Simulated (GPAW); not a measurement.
# Optical response of BaO

Wanted: where BaO starts to absorb, how strongly, and its refractive index. The cell comes from an older database entry, whose edges can differ from later determinations, mostly by under a per cent.

Program: GPAW 26.7.0. Level of theory: DFT, PBE, plane-wave PAW (GPAW data sets), scalar-relativistic, RPA, optical limit. Results are calculated unless marked as measured.

The database entry behind the starting cell differs from later determinations by our own check (about 0.7 % short), so it need not match the best structure at ambient conditions.

### 1. Starting point

It takes space group Fm-3m (No. 225, cubic). The conventional cell has a = 5.500 Å, b = 5.500 Å, c = 5.500 Å, α = 90.00°, β = 90.00°, γ = 90.00°. Nearest to Ba lie 6 O at 2.75 Å. O has 6 Ba at 2.75 Å nearest. Farther neighbours and most contacts between anions are not listed.

Structure file:

```cif
data_structure
_symmetry_space_group_name_H-M 'Fm-3m'
_symmetry_Int_Tables_number 225
_cell_length_a 5.5000
_cell_length_b 5.5000
_cell_length_c 5.5000
_cell_angle_alpha 90.000
_cell_angle_beta 90.000
_cell_angle_gamma 90.000
_cell_volume 166.38
loop_
_atom_site_label
_atom_site_type_symbol
_atom_site_symmetry_multiplicity
_atom_site_Wyckoff_symbol
_atom_site_fract_x
_atom_site_fract_y
_atom_site_fract_z
_atom_site_occupancy
Ba1 Ba 4 a 0.00000 0.00000 0.00000 1
O1 O 4 b 0.50000 0.00000 0.00000 1
```

### 2. Bands for the response

The response needs many more empty bands than the density does.

This step: DFT, PBE, plane-wave PAW (GPAW data sets), scalar-relativistic, bands at fixed density (GPAW 26.7.0).

The input, nscf.py:

```python
from ase.dft.bandgap import bandgap
from gpaw import GPAW, FermiDirac

calc = GPAW('gs.gpw').fixed_density(kpts={'size': (11, 11, 11), 'gamma': True}, nbands=46, convergence={'bands': 40},
                                    occupations=FermiDirac(0.001), txt='nscf.txt')
print('gap (eV)', bandgap(calc, output=None)[0])
print('direct gap (eV)', bandgap(calc, direct=True, output=None)[0])
print('top band over the Fermi level (eV)', min(calc.get_eigenvalues(kpt=k)[39] for k in range(len(calc.get_ibz_k_points()))) - calc.get_fermi_level())
calc.write('full.gpw', mode='all')
```

Launch:

```console
OMP_NUM_THREADS=1 python nscf.py
```

Numbers of over 12 decimals in the logs are rounded to 6 here.

Log:

```text
Diagonalizing LCAO Hamiltonian
Converting LCAO to pw mode
convergence criteria:
- Maximum integral of absolute [eigenst]ate change: 4e-08 eV^2 / valence electron
maximum number of iterations: 150

SCF iterations
|iter     |      energy | eigst |  dens |
|iter:   1||             | +3.80 |       |
|iter:   2||             | +2.51 |       |
|iter:   3||             | +1.50 |       |
|iter:   4||             | +0.35 |       |
|iter:   5||             | -0.69 |       |
|iter:   6||             | -1.65 |       |
|iter:   7||             | -2.56 |       |
|iter:   8||             | -3.48 |       |
|iter:   9||             | -4.41 |       |
|iter:  10||             | -5.32 |       |
|iter:  11||             | -6.17 |       |
|iter:  12||             | -6.93 |       |
|iter:  13||             | -7.51c|       |
SCF steps: 13
  __  _  _
 | _ |_)|_||  |
 |__||  | ||/\| - 26.7.0

Versions:
  Python: 3.12.14
  ASE:    3.29.0
  Numpy:  2.5.5
  Scipy:  1.18.1
  Libxc:  7.0.0

Input parameters:
  mode=PW(ecut=500.0),
  convergence={'bands': 40},
  gpts=array([21, 21, 21]),
  kpts=MonkhorstPack(size=(11, 11, 11), gamma=True),
  maxiter=150,
  nbands=46,
  occupations=Occupations(name='fermi-dirac', width=0.001, fixmagmom=False),
  parallel={},
  xc=XC(name='PBE')

--- standard output ---
gap (eV) 1.979294
direct gap (eV) 2.067425
top band over the Fermi level (eV) 38.340307
```

It took 80 s on 1 thread of Arm Neoverse V1, shared host; peak memory 0.19 GiB.

This step gave:

```
gap on the k-mesh      : 1.979 eV
direct gap on the mesh : 2.067 eV
```

### 3. Dielectric function, RPA

Transitions between filled and empty bands, summed over the zone, give the optical response, so mesh, band count and broadening shape it.

The induced potential is part of this response.

This step: DFT, PBE, plane-wave PAW (GPAW data sets), scalar-relativistic, RPA, optical limit (GPAW 26.7.0).

The input, df.py:

```python
from gpaw.response.df import DielectricFunction

df = DielectricFunction('full.gpw', frequencies={'type': 'nonlinear', 'domega0': 0.03, 'omega2': 8},
                        ecut=50,
                        eta=0.15,
                        nbands=40,
                        txt='df.txt')
for direction in ['x']:
    df.get_dielectric_function(xc='RPA', direction=direction, filename=f'df_{direction}.csv')
```

Launch:

```console
OMP_NUM_THREADS=1 python df.py
```

Log:

```text
Using integrator: PointIntegrator
NonLinearFrequencyDescriptor(from 0.000 to 70.275 eV, 506 points)
Nonperiodic BCs:  [False False False]
Using integrator: PointIntegrator
NonLinearFrequencyDescriptor(from 0.000 to 70.275 eV, 506 points)
Nonperiodic BCs:  [False False False]

Calculating chi0 body with:
    Ground state adapter containing:
    Number of spins: 1
    Number of kpoints: 1331
    Number of irreducible kpoints: 56
    Number of completely occupied states: 8
    Number of partially occupied states: 8

    Linear response parametrization:
    q_c: [0.0, 0.0, 0.0]
    Number of frequency points: 506
    Planewave cutoff: 50.0
    Number of bands: 40
    Number of planewaves: 27
    Broadening (eta): 0.15

Integrating chi0 body.

Symmetries of q_c:
    Direct symmetries (Uq -> q): 48
    Indirect symmetries (TUq -> q): 0
In total 48 allowed symmetries.

56 groups of equivalent kpoints. 95.792637% reduction.

Integral kind: spectral function

Calculating chi0 optical extensions with:
    Ground state adapter containing:
    Number of spins: 1
    Number of kpoints: 1331
    Number of irreducible kpoints: 56
    Number of completely occupied states: 8
    Number of partially occupied states: 8

    Linear response parametrization:
    Number of frequency points: 506
    Planewave cutoff: 50.0
    Number of bands: 40
    Number of planewaves: 27
    Broadening (eta): 0.15
Integrating chi0 head and wings.

Symmetries of q_c:
    Direct symmetries (Uq -> q): 48
    Indirect symmetries (TUq -> q): 0
In total 48 allowed symmetries.

56 groups of equivalent kpoints. 95.792637% reduction.

Integral kind: spectral function wings
```

Wall time 11 s (1 thread); peak memory 0.24 GiB.

Read-outs, printed or worked out from the files:

| Quantity | Value |
| --- | --- |
| electronic dielectric constant ε∞, mean over x, y and z (by symmetry where fewer were run) | 4.091 |
| main peak of Im epsilon, first axis | 7.608 eV |
| centre of weight of the strongest loss peak in the window | 10.90 eV |

Some rows of df_x.csv (energy; Re and Im without local fields; Re and Im with them):

```text
0.000000, 4.482149, 0.000000, 4.090708, 0.000000
0.429336, 4.499403, 0.012309, 4.106446, 0.011229
0.878195, 4.557713, 0.027724, 4.159647, 0.025300
1.347938, 4.678150, 0.052889, 4.269587, 0.048300
1.840057, 4.930064, 0.128563, 4.499789, 0.117661
2.356191, 5.259415, 0.552832, 4.797333, 0.502340
2.898142, 5.077998, 0.787120, 4.627820, 0.714872
3.467895, 4.909171, 0.905620, 4.476920, 0.823280
4.067647, 5.005993, 1.227703, 4.582114, 1.135763
4.699832, 5.203891, 1.839757, 4.775068, 1.697120
5.367152, 5.321494, 2.260860, 4.850140, 2.109564
6.072622, 5.666834, 3.376846, 5.189767, 3.156288
6.819608, 3.804827, 4.407446, 3.329973, 4.190488
7.611886, 2.842752, 6.232527, 2.505416, 5.804797
8.453705, 0.981736, 4.701341, 0.684580, 4.318309
9.349861, -0.075129, 3.440321, -0.211344, 3.166536
10.305790, 0.012637, 1.624397, -0.235624, 1.561654
11.327680, 1.103593, 0.790229, 0.619119, 0.713124
12.422601, 1.855098, 1.455454, 1.110578, 1.339010
13.598673, 2.245099, 2.205698, 1.176804, 1.218421
```

Values under the direct gap are tails of Lorentzian lines. Im ε, E ∥ x against photon energy; read off at these points:

```tsv
photon energy (eV)	Im ε, E ∥ x
0.00	0
0.50	0.0132
1.00	0.0300
1.50	0.0605
2.00	0.200
2.50	0.779
3.00	0.862
3.50	0.806
4.00	1.21
4.50	1.64
5.00	1.82
5.50	2.13
6.00	3.12
6.50	4.45
6.66	4.85
7.00	4.23
7.50	5.53
7.61	5.80
8.00	5.20
8.50	4.22
9.00	3.47
9.50	2.87
10.00	2.14
10.50	1.38
11.00	0.971
11.50	0.659
12.00	0.976
12.50	1.27
13.00	1.23
13.17	1.52
13.50	1.23
```

Table of Re ε, E ∥ x by photon energy:

```tsv
photon energy (eV)	Re ε, E ∥ x
0.0	4.09
0.5	4.11
1.0	4.18
1.5	4.32
2.0	4.62
2.5	4.76
3.0	4.63
3.5	4.51
4.0	4.61
4.5	5.15
5.0	5.17
5.5	5.10
6.0	5.02
6.5	4.54
7.0	3.68
7.5	3.28
8.0	0.489
8.5	0.508
9.0	0.364
9.5	-0.366
10.0	-0.535
10.5	-0.153
11.0	0.322
11.5	0.837
12.0	1.45
12.5	1.04
13.0	1.56
13.5	1.16
```

Values under the direct gap are tails of Lorentzian lines. Im ε, E ∥ x against photon energy; read off at these points:

```tsv
photon energy (eV)	without local fields	with local fields
0.00	0	0
0.50	0.0145	0.0132
1.00	0.0329	0.0300
1.50	0.0662	0.0605
2.00	0.218	0.200
2.50	0.857	0.779
3.00	0.949	0.862
3.50	0.887	0.806
4.00	1.31	1.21
4.50	1.79	1.64
5.00	1.98	1.82
5.50	2.30	2.13
6.00	3.33	3.12
6.50	4.70	4.45
6.66	5.10	4.85
7.00	4.53	4.23
7.50	5.96	5.53
7.61	6.23	5.80
8.00	5.52	5.20
8.50	4.60	4.22
9.00	3.86	3.47
9.50	3.09	2.87
10.00	2.27	2.14
10.50	1.43	1.38
11.00	1.04	0.971
11.50	0.753	0.659
12.00	1.08	0.976
12.50	1.38	1.27
13.00	1.63	1.23
13.50	2.13	1.23
```

The loss function −Im 1/ε at q → 0, E ∥ x has structure finer than the step of the table below, so its rows give means over 0.5 eV, whole bins alone (the curve runs from 0 to 14.0 eV). Peaks (eV: height): 10.74: 0.969, 12.59: 0.488, 13.34: 0.449.

Values under the direct gap are tails of Lorentzian lines. Loss function −Im 1/ε at q → 0, E ∥ x against energy loss; means over each step:

energy loss (eV), loss function −Im 1/ε at q → 0, E ∥ x and a bar:
```
      0.5      0.001 
      1.0      0.002 
      1.5      0.003 
      2.0      0.010 
      2.5      0.031 #
      3.0      0.038 #
      3.5      0.040 #
      4.0      0.048 #
      4.5      0.055 ##
      5.0      0.065 ##
      5.5      0.073 ##
      6.0      0.086 ###
      6.5      0.113 ####
      7.0      0.138 ####
      7.5      0.141 ####
      8.0      0.200 ######
      8.5      0.243 ########
      9.0      0.286 #########
      9.5      0.348 ###########
     10.0      0.470 ###############
     10.5      0.752 ########################
     11.0      0.940 ##############################
     11.5      0.600 ###################
     12.0      0.342 ###########
     12.5      0.445 ##############
     13.0      0.356 ###########
     13.5      0.432 ##############
```

The refractive index n and extinction k by photon energy:

```tsv
photon energy (eV)	n	k
0.0	2.02	0
0.5	2.03	0.00326
1.0	2.04	0.00735
1.5	2.08	0.0145
2.0	2.15	0.0464
2.5	2.19	0.178
3.0	2.16	0.199
3.5	2.13	0.189
4.0	2.17	0.279
4.5	2.30	0.357
5.0	2.31	0.394
5.5	2.31	0.462
6.0	2.34	0.668
6.5	2.33	0.953
7.0	2.15	0.982
7.5	2.20	1.25
8.0	1.69	1.54
8.5	1.54	1.37
9.0	1.39	1.25
9.5	1.12	1.28
10.0	0.914	1.17
10.5	0.786	0.878
11.0	0.820	0.592
11.5	0.975	0.338
12.0	1.27	0.385
12.5	1.16	0.548
13.0	1.33	0.463
13.5	1.19	0.516
```

From ε follow the optical constants at some laser and lamp lines:

```tsv
wavelength (nm)	n	k	R (%)	1/α
1550	2.04	0.006	11.7	22 µm
1064	2.05	0.009	11.9	9.2 µm
800	2.08	0.016	12.4	4.1 µm
532	2.19	0.106	14.0	398 nm
450	2.11	0.168	13.0	213 nm
308	2.16	0.274	14.1	89 nm
193	2.35	0.923	22.1	17 nm
```

Below the direct gap, k and the depth come from the tails of the Lorentzian lines, not from transitions.

Rows near the edge hang on the gap, which this functional as a rule makes too small, and phonon-assisted absorption is left out.

### 4. Outcome

- electronic dielectric constant ε∞, mean over x, y and z (by symmetry where fewer were run) (RPA): 4.09
- main peak of Im epsilon, first axis: 7.61 eV
- centre of weight of the strongest loss peak in the window, first axis: 10.9 eV

**Reading.** At this level (PBE, RPA) BaO has ε∞ = 4.09 and n = 2.04 at 1550 nm, and Im ε peaks at 7.6 eV. On the mesh the gap is 1.98 eV and the least direct gap 2.07 eV, so on this mesh the band edges lie at different points. Local fields change the static value along x from 4.48 to 4.09 (-9 %). Distinct maxima of Im ε, read by a parabola through the highest points, lie at 6.65 eV (4.9), 7.61 eV (5.8), 8.44 eV (4.3) and 13.16 eV (1.5). Excitons and phonon-assisted transitions are missing; PBE gaps are as a rule too small, which pulls the onset down and ε∞ up. Spin-orbit coupling is left out although heavy atoms are present. The sum runs over mesh points, so small or evenly spaced maxima can still be ripples of the mesh. In this version of GPAW the matrix elements of the optical limit are incomplete, which can lower ε − 1 by up to a tenth where first-row anions or d states rule, and shift it by more in d metals.

[Machine, clock and banner lines and Python warnings are left out of the logs.]

[Logs are printed without paths, hosts, clocks, repeated set-up lines and the standing remarks that a program may print on its own settings, such as how far it seeks lower states.]

[Hosts, paths, dates, database ids (printed as entryN), source tags and the programs' standing remarks are cut or masked in the printed files.]
